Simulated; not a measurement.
# The (110) face of CsCl-type BaZn (8-atom slab): surface electronic structure, part 4 of 5

Wanted: the bands by layer, the work function or ionisation potential, and valence spectra of the (110) face of CsCl-type BaZn (8-atom slab).

DFT, PBEsol, plane-wave PAW, default files, scalar-relativistic (the session's first sound run).

So far, work function, upper face (eV): step 2 (relaxing the atoms, PBEsol) 2.64; step 3 (layer-resolved bands, DOS and potential, PBEsol) 2.64; step 4 (with spin–orbit coupling, PBEsol spin-orbit) 2.64; step 5 (core holes, PBEsol) 2.63.

## 6. Maps in the surface zone

System of this step: BaZn. The cell holds 8 atoms: 4 Ba and 4 Zn. Its edges and angles: a = 4.079 Å, b = 5.768 Å, c = 22.652 Å, α = 90.0°, β = 90.0°, γ = 90.0°. It derives from BaZn. How the cell was made: stoichiometric; both faces alike. Regions: L1, 2 atoms (1 Ba and 1 Zn); L2, 2 atoms (1 Ba and 1 Zn); L3, 2 atoms (1 Ba and 1 Zn); rest, 2 atoms (1 Ba and 1 Zn). Vacuum lies along c.

Analysers record intensity over the zone at fixed energy, so the same weights are taken on a square grid of wave vectors.

The input, input.yaml:

```yaml
crystal:
  lattice:
    - [4.07851334, 0.0, 0.0]
    - [0.0, 5.7678888797, 0.0]
    - [0.0, 0.0, 22.6518333196]
  atoms:
    - { symbol: Ba, position: [1.0, 0.0, 0.6845816797] }
    - { symbol: Zn, position: [0.5, 0.5, 0.676183694] }
    - { symbol: Ba, position: [1.0, 0.5, 0.56365808] }
    - { symbol: Zn, position: [0.5, 0.0, 0.56365808] }
    - { symbol: Ba, position: [1.0, 0.0, 0.43634192] }
    - { symbol: Zn, position: [0.5, 0.5, 0.43634192] }
    - { symbol: Ba, position: [1.0, 0.5, 0.3154183203] }
    - { symbol: Zn, position: [0.5, 0.0, 0.323816306] }
kpoints:
  mp_grid: { grid: [10, 8, 1] }
scf:
  occupations: { method: fermi_dirac, width: 0.05 }
  n_extra_bands: 16
hamiltonian:
  xc: pbesol
  pseudopotentials: { kind: paw }
output:
  forces: true
  write_potential: true
  volumetric_format: []
  eigenstates:
    kpoints:
      - [0.3800946, 0.1233214, 0.0]
      - [0.4420852, 0.1233214, 0.0]
      - [-0.4959243, 0.1233214, 0.0]
      - [-0.4339338, 0.1233214, 0.0]
      - [-0.3719432, 0.1233214, 0.0]
      - [-0.3099527, 0.1233214, 0.0]
      # [... 113 more points ...]
      - [-0.0619905, 0.0, 0.0]
      - [0.0, 0.0, 0.0]
    e_range: [-3.0, 1.5]
    unfold:
      supercell_matrix: [[1, 0, 0], [0, 1, 0], [0, 0, 1]]
      layers:
        axis: 3
        edges: [0.138833, 0.380079, 0.439538, 0.560462, 0.624119, 0.861167]
```

On the command line:

```console
$ dft run input.yaml --threads 4 --pin off --max-ram 12288MiB --backend cpu --events-out ev --progress --plain --runs-dir out
```

Numbers of over 12 decimals in the logs are rounded to 6 here.

Output:

```text
[...]
Crystal: 8 atoms, lattice volume = 532.871 Å³
Basis set: ecut = 420 eV, 10413 PW (Γ), exchange–correlation on 60×80×320 points (8 copies of the dense FFT grid, shifted against one another)
Bands: 60, of which v1, the nominal top of the filled ones, is band 44 counted from 1 (43 counted from 0)
Symmetry: 8 space group operations
[...]
k-points: 30 of 80
[...]
SCF iter   1: F=—  HF=-36573.655831 eV  |F-HF|=—  |Δ(HF+E_count)|=         —  Δρ=2.03e-3  dr2=6.60e-2  ethr=1.77e-3  ⟨swp⟩=12.1  Hψ=12129  notcnv=0  defer=30
[...]
SCF iter   8: F=-36573.651704 eV  HF=-36573.651704 eV  |F-HF|=6.80e-9  |Δ(HF+E_count)|=   6.78e-8  Δρ=2.05e-6  dr2=2.82e-8  ethr=1.14e-10  ⟨swp⟩=19.0  Hψ=14251  notcnv=0
SCF 1 converged in 8 iterations: F = -36573.651704 eV  dr2 = 2.82e-8
[...]
SCF converged after 8 iterations
Free energy (F): -36573.651704 eV
[...]
Internal energy: -36573.595625 eV  (E = F + TS)
E sigma→0 (E₀):  -36573.623664 eV
Entropy (-TS):   -0.056079 eV (-7.010 meV/atom)
Fermi energy:    2.703954 eV
[...]
--- Forces (eV/Å), atoms counted from 1 ---
  atom   1  Ba     0.00000000     0.00000000     0.01911961
  atom   2  Zn     0.00000000     0.00000000     0.02304378
  atom   3  Ba     0.00000000     0.00000000    -0.22402779
  atom   4  Zn     0.00000000     0.00000000     0.08268075
  atom   5  Ba     0.00000000     0.00000000     0.22402779
  atom   6  Zn     0.00000000     0.00000000    -0.08268075
  atom   7  Ba     0.00000000     0.00000000    -0.01911961
  atom   8  Zn     0.00000000     0.00000000    -0.02304378
  max |Σ_I F_I| component: 6.94e-18 eV/Å
--- Band table (eV; the first three rows and the last of 30) ---
  k-point 0: bands = [... 40 lower, 2.2921, 2.4898, 2.9783, 3.0157, 3.0906, 3.1740, 3.4842, 3.5430, ... 12 higher]
  k-point 1: bands = [... 40 lower, 2.0113, 2.2624, 2.7237, 2.9773, 3.2988, 3.3374, 3.4189, 3.5545, ... 12 higher]
  k-point 2: bands = [... 40 lower, 1.4939, 1.8682, 2.2382, 2.8725, 3.3010, 3.5287, 3.6393, 3.6430, ... 12 higher]
  k-point 29: bands = [... 40 lower, 2.3701, 2.3701, 2.7809, 2.7809, 3.1395, 3.1395, 3.7850, 3.7850, ... 12 higher]
```

It took 34 s on 4 threads of Intel Xeon 6975P-C (Granite Rapids), shared host; peak memory 2.4 GiB; 2.2 min of CPU time.

This step gave:

```
free energy               : -36573.6517 eV
energy at zero smearing   : -36573.6237 eV
smearing term TS          : 0.05608 eV
Fermi energy              : 2.704 eV
symmetry operations       : 8
work function, upper face : 2.64 eV
work function, lower face : 2.64 eV
```

A(k, E = +0.00 eV), top over kx and ky. Zero: Fermi level; centre [0, 0, 0]; axes [1, 0, 0], [0, 1, 0].

Values in eV⁻¹, 12 rows by 16 columns, each cell a mean:
```
0.70 0.62 0.77 0.71 0.78 1.44 0.79 0.78 0.78 0.79 1.44 0.78 0.71 0.77 0.62 0.70
0.93 1.15 1.13 0.98 1.33 0.98 0.55 0.56 0.56 0.55 0.98 1.33 0.98 1.13 1.15 0.93
1.05 0.98 0.99 1.12 1.32 0.87 0.32 0.15 0.15 0.32 0.87 1.32 1.12 0.99 0.98 1.05
1.17 0.83 0.85 1.36 1.38 0.84 0.66 0.41 0.41 0.66 0.84 1.38 1.36 0.85 0.83 1.17
0.76 1.12 0.98 0.79 1.01 1.28 0.73 0.49 0.49 0.73 1.28 1.01 0.79 0.98 1.12 0.76
0.74 0.39 0.44 0.66 0.63 1.43 0.97 0.62 0.62 0.97 1.43 0.63 0.66 0.44 0.39 0.74
0.74 0.39 0.44 0.66 0.63 1.43 0.97 0.62 0.62 0.97 1.43 0.63 0.66 0.44 0.39 0.74
0.76 1.12 0.98 0.79 1.01 1.28 0.73 0.49 0.49 0.73 1.28 1.01 0.79 0.98 1.12 0.76
1.17 0.83 0.85 1.36 1.38 0.84 0.66 0.41 0.41 0.66 0.84 1.38 1.36 0.85 0.83 1.17
1.05 0.98 0.99 1.12 1.32 0.87 0.32 0.15 0.15 0.32 0.87 1.32 1.12 0.99 0.98 1.05
0.93 1.15 1.13 0.98 1.33 0.98 0.55 0.56 0.56 0.55 0.98 1.33 0.98 1.13 1.15 0.93
0.70 0.62 0.77 0.71 0.78 1.44 0.79 0.78 0.78 0.79 1.44 0.78 0.71 0.77 0.62 0.70
```
Columns: kx (Å⁻¹) from -0.955 to 0.955; rows upwards: ky (Å⁻¹) from -0.955 to 0.955.

A(k, E = -0.50 eV), top over kx and ky. Zero: Fermi level; centre [0, 0, 0]; axes [1, 0, 0], [0, 1, 0].

Values in eV⁻¹, 12 rows by 16 columns, each cell a mean:
```
1.82 1.49 1.64 1.89 1.54 1.03 0.87 0.61 0.61 0.87 1.03 1.54 1.89 1.64 1.49 1.82
1.27 1.19 1.19 1.32 1.28 1.15 0.70 0.36 0.36 0.70 1.15 1.28 1.32 1.19 1.19 1.27
0.48 0.51 0.49 0.58 0.78 0.59 0.83 0.65 0.65 0.83 0.59 0.78 0.58 0.49 0.51 0.48
0.66 0.76 0.73 0.74 0.95 0.90 0.46 0.45 0.45 0.46 0.90 0.95 0.74 0.73 0.76 0.66
1.65 1.38 1.43 1.70 1.53 1.16 0.86 0.90 0.90 0.86 1.16 1.53 1.70 1.43 1.38 1.65
1.51 1.37 1.25 1.60 1.46 0.81 0.53 0.83 0.83 0.53 0.81 1.46 1.60 1.25 1.37 1.51
1.51 1.37 1.25 1.60 1.46 0.81 0.53 0.83 0.83 0.53 0.81 1.46 1.60 1.25 1.37 1.51
1.65 1.38 1.43 1.70 1.53 1.16 0.86 0.90 0.90 0.86 1.16 1.53 1.70 1.43 1.38 1.65
0.66 0.76 0.73 0.74 0.95 0.90 0.46 0.45 0.45 0.46 0.90 0.95 0.74 0.73 0.76 0.66
0.48 0.51 0.49 0.58 0.78 0.59 0.83 0.65 0.65 0.83 0.59 0.78 0.58 0.49 0.51 0.48
1.27 1.19 1.19 1.32 1.28 1.15 0.70 0.36 0.36 0.70 1.15 1.28 1.32 1.19 1.19 1.27
1.82 1.49 1.64 1.89 1.54 1.03 0.87 0.61 0.61 0.87 1.03 1.54 1.89 1.64 1.49 1.82
```
Columns: kx (Å⁻¹) from -0.955 to 0.955; rows upwards: ky (Å⁻¹) from -0.955 to 0.955.

Levels are drawn here with a half width of 0.1 eV, so heights of A(k,E) don't compare between steps with other widths.

In the map at +0.00 eV the intensity peaks 0.82 Å⁻¹ from the map's centre (the map runs past the first zone), and 73 % of the points pass 30 % of that peak; the grid step of 0.10 Å⁻¹ is coarse against sharp contours.

## 7. Spin texture

This step: DFT, PBEsol, plane-wave PAW, default files, with spin-orbit coupling.

Spinor states on a small grid round the zone centre. With an inversion centre and no moments every level is a pair of opposite spins, so no net spin is expected.

The input, input.yaml:

```yaml
crystal:
  lattice:
    - [4.07851334, 0.0, 0.0]
    - [0.0, 5.7678888797, 0.0]
    - [0.0, 0.0, 22.6518333196]
  atoms:
    - { symbol: Ba, position: [1.0, 0.0, 0.6845816797] }
    - { symbol: Zn, position: [0.5, 0.5, 0.676183694] }
    - { symbol: Ba, position: [1.0, 0.5, 0.56365808] }
    - { symbol: Zn, position: [0.5, 0.0, 0.56365808] }
    - { symbol: Ba, position: [1.0, 0.0, 0.43634192] }
    - { symbol: Zn, position: [0.5, 0.5, 0.43634192] }
    - { symbol: Ba, position: [1.0, 0.5, 0.3154183203] }
    - { symbol: Zn, position: [0.5, 0.0, 0.323816306] }
kpoints:
  mp_grid: { grid: [10, 8, 1] }
  band_path:
    path:
      - [-0.2596462, -0.3671952, 0.0]
      - [-0.1947347, -0.3671952, 0.0]
      - [-0.1298231, -0.3671952, 0.0]
      - [-0.0649116, -0.3671952, 0.0]
      - [0.0, -0.3671952, 0.0]
      - [0.0649116, -0.3671952, 0.0]
      # [... 73 more points ...]
      - [0.1947347, 0.3671952, 0.0]
      - [0.2596462, 0.3671952, 0.0]
    npoints: 1
scf:
  occupations: { method: fermi_dirac, width: 0.05 }
  n_extra_bands: 32
hamiltonian:
  xc: pbesol
  pseudopotentials: { kind: paw_fr }
output:
  forces: true
  write_potential: true
  volumetric_format: []
  fatbands: true
magnetization:
  noncollinear: true
  spin_orbit: true
```

Output:

```text
[...]
Crystal: 8 atoms, lattice volume = 532.871 Å³
Basis set: ecut = 420 eV, 10413 PW (Γ), exchange–correlation on 60×80×320 points (8 copies of the dense FFT grid, shifted against one another)
Bands: 120, of which v1, the nominal top of the filled ones, is band 88 counted from 1 (87 counted from 0)
Symmetry: 8 space group operations + 8 with time reversal
[...]
k-points: 30 of 80
Projection manifold: j_resolved (fully-relativistic pseudo-atomic orbitals)
[...]
SCF iter   1: F=—  HF=-36594.683429 eV  |F-HF|=—  |Δ(HF+E_count)|=         —  Δρ=1.98e-2  dr2=1.51e1  dr2_m=0.00e0 (ungated)  ethr=3.10e-3  |M|=0.00e0 ∫|m|=0.00e0 μB  |m|>n=0.0e0 m-floor=0.0e0 τ_xc=0.0e0  β_m=1.00  ⟨swp⟩=11.9  Hψ=11509  notcnv=0  defer=232
[...]
SCF iter  11: F=-36592.577173 eV  HF=-36592.577174 eV  |F-HF|=6.35e-8  |Δ(HF+E_count)|=   1.21e-7  Δρ=3.69e-6  dr2=5.79e-8  dr2_m=0.00e0 (ungated)  ethr=1.14e-10  |M|=0.00e0 ∫|m|=0.00e0 μB  |m|>n=0.0e0 m-floor=0.0e0 τ_xc=0.0e0  ⟨swp⟩=25.3  Hψ=16661  notcnv=0
SCF 1 converged in 11 iterations: F = -36592.577173 eV  dr2 = 5.79e-8
[...]
SCF converged after 11 iterations
Magnetization: |M| = 0.0000 μB,  M = (+0.0000, +0.0000, +0.0000) μB
Absolute magnetization: 0.0000 μB (∫|m|)
  site 0: m = (+0.0000, +0.0000, +0.0000) μB, |m| = 0.0000 μB  (R = 1.41 Å)
  site 1: m = (+0.0000, +0.0000, +0.0000) μB, |m| = 0.0000 μB  (R = 1.35 Å)
  site 2: m = (+0.0000, +0.0000, +0.0000) μB, |m| = 0.0000 μB  (R = 1.35 Å)
  site 3: m = (+0.0000, +0.0000, +0.0000) μB, |m| = 0.0000 μB  (R = 1.41 Å)
  site 4: m = (+0.0000, +0.0000, +0.0000) μB, |m| = 0.0000 μB  (R = 1.35 Å)
  site 5: m = (+0.0000, +0.0000, +0.0000) μB, |m| = 0.0000 μB  (R = 1.41 Å)
  site 6: m = (+0.0000, +0.0000, +0.0000) μB, |m| = 0.0000 μB  (R = 1.41 Å)
  site 7: m = (+0.0000, +0.0000, +0.0000) μB, |m| = 0.0000 μB  (R = 1.35 Å)
Free energy (F): -36592.577173 eV
[...]
Internal energy: -36592.520830 eV  (E = F + TS)
E sigma→0 (E₀):  -36592.549002 eV
Entropy (-TS):   -0.056343 eV (-7.043 meV/atom)
Fermi energy:    2.701514 eV
[...]
--- Forces (eV/Å), atoms counted from 1 ---
  atom   1  Ba     0.00000000     0.00000000     0.01883088
  atom   2  Zn     0.00000000     0.00000000     0.02147615
  atom   3  Ba     0.00000000     0.00000000    -0.22427292
  atom   4  Zn     0.00000000     0.00000000     0.08242022
  atom   5  Ba     0.00000000     0.00000000     0.22427292
  atom   6  Zn     0.00000000     0.00000000    -0.08242022
  atom   7  Ba     0.00000000     0.00000000    -0.01883088
  atom   8  Zn     0.00000000     0.00000000    -0.02147615
  max |Σ_I F_I| component: 6.94e-18 eV/Å
--- Band table (eV; the first three rows and the last of 30) ---
  k-point 0: bands = [... 84 lower, 2.9718, 2.9718, 3.0115, 3.0115, 3.0877, 3.0877, 3.1747, 3.1747, ... 28 higher]
  k-point 1: bands = [... 84 lower, 2.7217, 2.7217, 2.9754, 2.9754, 3.2980, 3.2980, 3.3322, 3.3322, ... 28 higher]
  k-point 2: bands = [... 84 lower, 2.2369, 2.2369, 2.8708, 2.8708, 3.2998, 3.2998, 3.5258, 3.5258, ... 28 higher]
  k-point 29: bands = [... 84 lower, 2.7755, 2.7755, 2.7755, 2.7755, 3.1340, 3.1340, 3.1340, 3.1340, ... 28 higher]
```

It took 6 min on 4 threads; peak memory 6.5 GiB; 24 min of CPU time.

This step gave:

* free energy: -36592.5772 eV
* energy at zero smearing: -36592.5490 eV
* smearing term TS: 0.05634 eV
* Fermi energy: 2.702 eV
* work function, upper face: 2.642 eV
* work function, lower face: 2.642 eV

The spin that the program lists for each member of a degenerate pair is arbitrary, and the pair's sum vanishes, so no texture is drawn.

(Part 4 of 5 ends here.)

[Logs are printed without paths, hosts, clocks, repeated set-up lines and the standing remarks that a program may print on its own settings, such as how far it seeks lower states.]

[Hosts, paths, dates, database ids (printed as entryN), source tags and the programs' standing remarks are cut or masked in the printed files.]

[Maps of the electrostatic potential energy from the program leave out the sawtooth potential of an applied field or a dipole correction, so their vacuum need not be flat; work functions include it.]
